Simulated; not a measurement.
# NiI2 (R-3m): Hubbard U and Hund's J by constrained RPA

Aim: U, U′ and J for the Ni eg shell of NiI2 (R-3m).

Calculated with an electronic-structure code; non-magnetic LDA, then constrained RPA, plane waves, PAW.

The database entry behind the starting cell differs from later determinations by our own check (an axis about 0.9 % short against later determinations), so it need not match the best structure at ambient conditions.

### 1. The starting structure

Symmetry: R-3m, No. 166, trigonal system. The conventional cell has a = 3.892 Å, b = 3.892 Å, c = 19.634 Å, α = 90.00°, β = 90.00°, γ = 120.00°. Nearest to Ni lie 6 I at 2.78 Å. Nearest to I lie 3 Ni at 2.78 Å. Farther neighbours and most contacts between anions are not listed.

The cell and positions come from the Crystallography Open Database and are kept as given unless a step says otherwise. The program's search for lower electronic states was switched off, so nothing shows that the state found is the lowest. Spin-orbit coupling is left out unless a step names it. The default PAW set here is soft_2. Its files were made with PBE.

### 2. LDA bands and orbital weights

This step: DFT, LDA, plane waves, PAW.

Contents of input.yaml:

```yaml
crystal:
  lattice:
    - [-2.86121186, -2.86121186, -5.61327146]
    - [-2.86121186, -5.61327146, -2.86121186]
    - [-5.61327146, -2.86121186, -2.86121186]
  atoms:
    - { symbol: Ni, position: [0.0, 0.0, 0.0] }
    - { symbol: I, position: [0.25, 0.25, 0.25] }
    - { symbol: I, position: [0.75, 0.75, 0.75] }
kpoints:
  mp_grid: { grid: [12, 12, 12] }
  band_path:
    path:
      - [[0.0, 0.0, 0.0], [0.5, 0.5, 0.5], [0.81368625, 0.18631375, 0.5]]
      - [[0.5, -0.18631375, 0.18631375], [0.5, 0.0, 0.0], [0.0, 0.0, 0.0], [0.34315688, -0.34315688, 0.0]]
      - [[0.65684312, 0.0, 0.34315688], [0.5, 0.0, 0.5], [0.0, 0.0, 0.0]]
    npoints: 10
hamiltonian:
  xc: lda
scf:
  occupations: { method: gaussian, width: 0.08 }
  n_extra_bands: 19
  max_iter: 150
  lower_state_search: "off"
output:
  eigenvalues: true
  fatbands: true
  write_density: true
  write_potential: true
  elf: true
  volumetric_format: npy
```

Run with:

```console
dft run input.yaml --threads 8 --pin off --max-ram 14745MiB --backend cpu --events-out ev --progress --plain --runs-dir out
```

Numbers of over 12 decimals in the logs are rounded to 6 here.

The program printed:

```text
basis.fft_grid_basis auto: the FFT boxes are laid along the combinations [[1, -1, 0], [0, 1, 0], [0, -1, 1]] of the cell's own vectors, 3.892, 6.920 and 3.892 Å long. The dense box has 27×48×27 points. Along the cell's own vectors, as sized, it would have 48×48×48, 3.16 times as many. Of the 12 symmetry operations that the crystal satisfies within crystal.symmetry.tolerance (time reversal apart; of a slab, those that [...]
scf.n_extra_bands = 19 over 26 filled bands (N_el = 52.0): the run solves 45 bands
Engine: dft, aarch64-unknown-linux-gnu
Pseudopotentials: kind: paw
Pseudopotential: Ni, paw, valence charge 18, recommended cutoff 420 eV (normal), Ni.paw
Pseudopotential: I, paw, valence charge 17, recommended cutoff 420 eV (normal), I.paw
Functional definition: SPW92
  exchange = slater_x
  correlation = pw_c
Crystal: 3 atoms, lattice volume = 85.855 Å³
Basis set: ecut = 420 eV, 1713 PW (Γ), FFT grids on a1−a2, a2, −a2+a3
Bands: 45, of which v1, the nominal top of the filled ones, is band 26 counted from 1 (25 counted from 0)
Symmetry: 12 space group operations
Space group: R-3m (ITA 166), of the structure as read, at distance tolerance 4.4e-5 Å
k-points: 189 of 1728
Non-local potential: Ni, projectors of the file, l = 0: 3, l = 1: 2, l = 2: 3, l = 3: 1
Non-local potential: I, projectors of the file, l = 0: 2, l = 1: 2, l = 2: 2, l = 3: 2
PAW form: soft (Blöchl's): semilocal exchange-correlation on the pseudo side does not see the compensation charge
PAW frozen core: Ni, regenerated for the run's functional, and the local potential with it (the file was generated under x = pbe(κ = 0.804, μ = 0.219515), c = pbe(β = 0.066725))
PAW frozen core: I, regenerated for the run's functional, and the local potential with it (the file was generated under x = pbe(κ = 0.804, μ = 0.219515), c = pbe(β = 0.066725))
PAW one-centre angular grid: Ni, 590 points (default); XC on 64 Gauss nodes
PAW one-centre angular grid: I, 590 points (default); XC on 64 Gauss nodes
Initial density: superposition of atomic densities (neutral atoms: chi_scale 0, normalization atom), corrected by the library's trained network
Initial wavefunctions: pseudopotential atomic-orbital guess
Functional: x = slater, c = lda
SCF iter   1: F=—  HF=-20484.893938 eV  |F-HF|=—  |Δ(HF+E_count)|=         —  Δρ=6.31e-3  dr2=1.62e-2  ethr=1.77e-3  ⟨swp⟩=6.6  Hψ=41280  notcnv=0  defer=1852
preconditioner: auto → LDOS  [metal: Δε(μ)=0.019 eV  Ē_g=14.411 eV  σ=0.080 eV  W_gap=0.13  n_scr=28 (ndim 8)  ℏωp=19.6 eV  f_vac=0.056  D(μ)=4.74/eV (n_scr^D=36)  β→1.0]
SCF iter   2: F=—  HF=-20484.895026 eV  |F-HF|=—  |Δ(HF+E_count)|=   1.09e-3  Δρ=6.69e-3  dr2=2.14e-2  ethr=3.12e-5  ⟨swp⟩=2.0  Hψ=16372  notcnv=0  defer=2148
SCF iter   3: F=—  HF=-20484.889062 eV  |F-HF|=—  |Δ(HF+E_count)|=   5.96e-3  Δρ=2.25e-3  dr2=2.69e-3  ethr=3.12e-5  ⟨swp⟩=2.0  Hψ=12668  notcnv=0  defer=2148
SCF iter   4: F=—  HF=-20484.888718 eV  |F-HF|=—  |Δ(HF+E_count)|=   3.44e-4  Δρ=1.24e-3  dr2=9.31e-4  ethr=5.17e-6  ⟨swp⟩=1.9  Hψ=9180  notcnv=0  defer=2148
SCF iter   5: F=—  HF=-20484.888645 eV  |F-HF|=—  |Δ(HF+E_count)|=   7.34e-5  Δρ=7.86e-4  dr2=3.89e-4  ethr=1.79e-6  ⟨swp⟩=1.0  Hψ=6356  notcnv=0  defer=2148
SCF iter   6: F=—  HF=-20484.888606 eV  |F-HF|=—  |Δ(HF+E_count)|=   3.88e-5  Δρ=3.34e-4  dr2=7.72e-5  ethr=7.49e-7  ⟨swp⟩=1.1  Hψ=6382  notcnv=0  defer=2148
SCF iter   7: F=—  HF=-20484.888602 eV  |F-HF|=—  |Δ(HF+E_count)|=   3.94e-6  Δρ=9.65e-5  dr2=5.93e-6  ethr=1.48e-7  ⟨swp⟩=1.1  Hψ=6366  notcnv=0  defer=2148
SCF iter   8: F=—  HF=-20484.888602 eV  |F-HF|=—  |Δ(HF+E_count)|=   2.27e-7  Δρ=3.71e-5  dr2=1.00e-6  ethr=1.14e-8  ⟨swp⟩=1.4  Hψ=6535  notcnv=0  defer=2148
SCF iter   9: F=-20484.888602 eV  HF=-20484.888602 eV  |F-HF|=8.43e-9  |Δ(HF+E_count)|=   7.90e-8  Δρ=4.77e-6  dr2=1.11e-8  ethr=1.92e-10  ⟨swp⟩=10.7  Hψ=48547  notcnv=0
SCF 1 converged in 9 iterations: F = -20484.888602 eV  dr2 = 1.11e-8
  greatest PAW one-centre occupation: 1.002 electrons in one spin orbital (limit 2), on the Ni atom at site 0 (counted from 0), in its partial waves of l = 1
NSCF: frozen V_eff on 73 k-points
SCF converged after 9 iterations
Free energy (F): -20484.888602 eV
Harris-Foulkes:  -20484.888602 eV  (|F-HF|=8.43e-9)
Internal energy: -20484.873169 eV  (E = F + TS)
E sigma→0 (E₀):  -20484.880885 eV
Entropy (-TS):   -0.015433 eV (-5.144 meV/atom)
Fermi energy:    8.306646 eV
--- Per-component energies (eV) ---
  E_band       = -1149.567983
  E_kinetic    = 660.353623
  E_local      = -9041.740099  (includes V_loc(G=0)·N_el)
  E_nonlocal   = 476.040378
  E_hartree    = 4247.627600
  E_xc         = -336.082873
  E_vxc        = -362.707876  (∫ρ·V_xc dr)
  E_paw        = -10889.394843  (= ΣΔE_a)
  E_vpaw       = -1376.775036  (= ΣTr[D̂ρ^β])
  E_aug_tail   = 0.000554  (compensation charges beyond the density's cutoff)
  E_ewald      = -5603.674060
  E_core_change = 1.996551  (= ΣΔE_core)
  E_smearing   = -0.015433  (= −TS)
  E_closure    = 0.000000  (closes the sum)
  Σ components = -20484.888602   (vs F -20484.888602, Δ=0.00e0)
--- Band table (eV; the first three rows and the last of 189) ---
  k-point 0: bands = [... 22 lower, 7.3488, 7.5319, 7.5319, 8.6657, 8.6657, 11.5303, 12.6109, 14.6507, ... 15 higher]
  k-point 1: bands = [... 22 lower, 7.2544, 7.4565, 7.5808, 8.4857, 8.6047, 11.9122, 12.9963, 14.2702, ... 15 higher]
  k-point 2: bands = [... 22 lower, 7.0988, 7.4466, 7.6118, 8.2876, 8.4774, 12.4964, 13.3256, 14.4112, ... 15 higher]
  k-point 188: bands = [... 22 lower, 7.2506, 7.3228, 7.3228, 8.8168, 8.8168, 12.9228, 13.0713, 14.9818, ... 15 higher]
```

Wall time 7.2 s (8 threads of Arm Neoverse V1, shared host); peak memory 0.79 GiB.

The column dr2 measures how far the density is from self-consistency, as an energy; F and HF (Harris–Foulkes) agree once it is small.

The electronic bands at the labelled points (eV, zero at the Fermi level):

| point | band 23 | band 24 | band 25 | band 26 | band 27 | band 28 | band 29 | band 30 |
| --- | --- | --- | --- | --- | --- | --- | --- | --- |
| Γ | -0.96 | -0.77 | -0.77 | 0.36 | 0.36 | 3.22 | 4.30 | 6.34 |
| halfway | -1.05 | -0.88 | -0.88 | 0.44 | 0.44 | 4.05 | 4.45 | 6.49 |
| T | -1.06 | -0.98 | -0.98 | 0.51 | 0.51 | 4.62 | 4.76 | 6.68 |
| halfway | -1.13 | -0.92 | -0.73 | -0.26 | 0.01 | 3.91 | 5.36 | 6.41 |
| H2 | -1.07 | -0.91 | -0.89 | -0.29 | -0.14 | 3.33 | 4.66 | 6.60 |
| jump to H0 | -1.07 | -0.91 | -0.89 | -0.29 | -0.14 | 3.33 | 4.66 | 6.60 |
| halfway | -1.08 | -0.94 | -0.88 | -0.35 | -0.15 | 3.85 | 5.72 | 6.32 |
| L | -1.30 | -1.00 | -0.92 | -0.20 | 0.01 | 3.26 | 4.42 | 6.36 |
| halfway | -1.24 | -0.84 | -0.76 | -0.07 | 0.07 | 3.96 | 5.28 | 6.56 |
| Γ | -0.96 | -0.77 | -0.77 | 0.36 | 0.36 | 3.22 | 4.30 | 6.34 |
| halfway | -1.14 | -0.89 | -0.72 | -0.43 | 0.36 | 4.31 | 5.78 | 6.43 |
| S0 | -1.07 | -0.91 | -0.88 | -0.30 | -0.15 | 3.34 | 5.08 | 6.08 |
| jump to S2 | -1.07 | -0.91 | -0.88 | -0.30 | -0.15 | 3.34 | 5.08 | 6.08 |
| halfway | -1.15 | -0.97 | -0.93 | -0.08 | 0.21 | 2.59 | 5.01 | 5.53 |
| F | -1.37 | -1.00 | -0.93 | 0.34 | 0.42 | 2.01 | 4.21 | 5.10 |
| halfway | -1.23 | -0.89 | -0.81 | 0.15 | 0.22 | 3.72 | 4.77 | 6.49 |
| Γ | -0.96 | -0.77 | -0.77 | 0.36 | 0.36 | 3.22 | 4.30 | 6.34 |

Of the projections kept (Ni 3d, I 5p), the largest for each band there; the rest of the weight can lie on other orbitals:

| point | band 23 | band 24 | band 25 | band 26 | band 27 | band 28 | band 29 | band 30 |
| --- | --- | --- | --- | --- | --- | --- | --- | --- |
| Γ | I 5p 0.99 | I 5p 0.99 | I 5p 0.99 | I 5p 0.56 | I 5p 0.56 | I 5p 0.13 | - | I 5p 0.01 |
| T | Ni 3d 0.90 | I 5p 0.99 | I 5p 0.99 | I 5p 0.59 | I 5p 0.59 | - | I 5p 0.20 | I 5p 0.01 |
| H2 | Ni 3d 0.96 | Ni 3d 0.92 | Ni 3d 0.93 | Ni 3d 0.65 | Ni 3d 0.62 | I 5p 0.24 | Ni 3d 0.01 | I 5p 0.04 |
| H0 | Ni 3d 0.96 | Ni 3d 0.92 | Ni 3d 0.93 | Ni 3d 0.65 | Ni 3d 0.62 | I 5p 0.24 | Ni 3d 0.01 | I 5p 0.04 |
| L | Ni 3d 0.95 | Ni 3d 0.99 | Ni 3d 0.95 | Ni 3d 0.71 | Ni 3d 0.54 | I 5p 0.23 | - | I 5p 0.02 |
| Γ | I 5p 0.99 | I 5p 0.99 | I 5p 0.99 | I 5p 0.56 | I 5p 0.56 | I 5p 0.13 | - | I 5p 0.01 |

Valence density in the ac plane of the conventional cell at fractional y = 0.000, with atoms of Ni and I within 0.2 Å of it. It is the smooth field of the valence electrons, not physical close to the nuclei.

Ten steps, logarithmic in the rise over the least value, from '_' (0 e/Å³) to '@' (26 e/Å³), each cell a mean:
```
%%##==....__________..::++%%
..____................______
__________..........________
____________________________
::::....______________....::
%%##++::..________..::--**##
##**==::....______..::--++##
........____......____......
__________..........________
________......::......______
__________..........________
____________________________
____________________________
________............________
________............________
__________........__________
::::......__________......::
%%##++::....______..::--**##
##**==::..________....--++##
......__________________....
____________________________
________............________
............................
@@%%++::..__________..--**@@
```
Columns run along a (3.9 Å), rows up along c (19.6 Å), edges of the conventional cell, whose origin can differ from the input's. Atoms in or near the plane, at fractional coordinates: Ni at (0.00, 0.00), I at (0.00, 0.75), I at (0.00, 0.25).

Electrostatic potential energy in the ac plane of the conventional cell at fractional y = 0.000, with atoms of Ni and I within 0.2 Å of it. With pseudopotentials it is smooth inside the atoms' cores, unlike the true potential.

Ten even steps from '_' (-13 eV) to '@' (13 eV), each cell a mean:
```
____::**%%@@@@@@@@%%%%==..__
%%%%%%%%%%##******##%%%%%%%%
@@@@@@@@%%####**##%%@@@@@@@@
@@@@@@@@@@@@@@@@@@@@@@@@@@@@
++++**%%@@@@@@@@@@@@%%##**++
##++..::**%%@@@@@@%%==..--**
++==..--##%%@@@@@@%%++::::==
**##%%%%%%%%%%%%%%%%%%%%##**
@@@@@@@@@@%%%%%%%%%%@@@@@@@@
@@@@@@@@%%##******##%%@@@@@@
@@@@@@@@%%####**##%%%%@@@@@@
@@@@@@@@@@@@@@@@@@@@@@@@@@@@
@@@@@@@@@@@@@@@@@@@@@@@@@@@@
@@@@@@@@%%##******##%%@@@@@@
@@@@@@@@%%####**##%%%%@@@@@@
@@@@@@@@@@%%%%%%%%%%@@@@@@@@
==++**%%%%%%%%%%%%%%%%##**++
##++..::**%%@@@@@@%%==..--**
++==..--##%%@@@@@@%%++::::++
**##%%@@@@@@@@@@@@@@@@%%####
@@@@@@@@@@@@@@@@@@@@@@@@@@@@
@@@@@@@@%%##******##%%@@@@@@
**##%%%%%%####**##%%%%%%%%##
____..++%%@@@@@@@@%%##--____
```
Columns run along a (3.9 Å; values clipped at the 3rd and 97th percentile), rows up along c (19.6 Å), edges of the conventional cell, whose origin can differ from the input's. Atoms in or near the plane, at fractional coordinates: Ni at (0.00, 0.00), I at (0.00, 0.75), I at (0.00, 0.25).

(Part 1 of 2 ends here.)

[Paths, hosts, dates, memory and timing lines, banners, echoed tables and standing remarks are left out of the program output.]

[Logs are printed without paths, hosts, clocks, repeated set-up lines and the standing remarks that a program may print on its own settings, such as how far it seeks lower states.]

[Runs of the session that timed out or met a known fault of the program may be left out.]

[Hosts, paths, dates, database ids (printed as entryN), source tags and the programs' standing remarks are cut or masked in the printed files.]
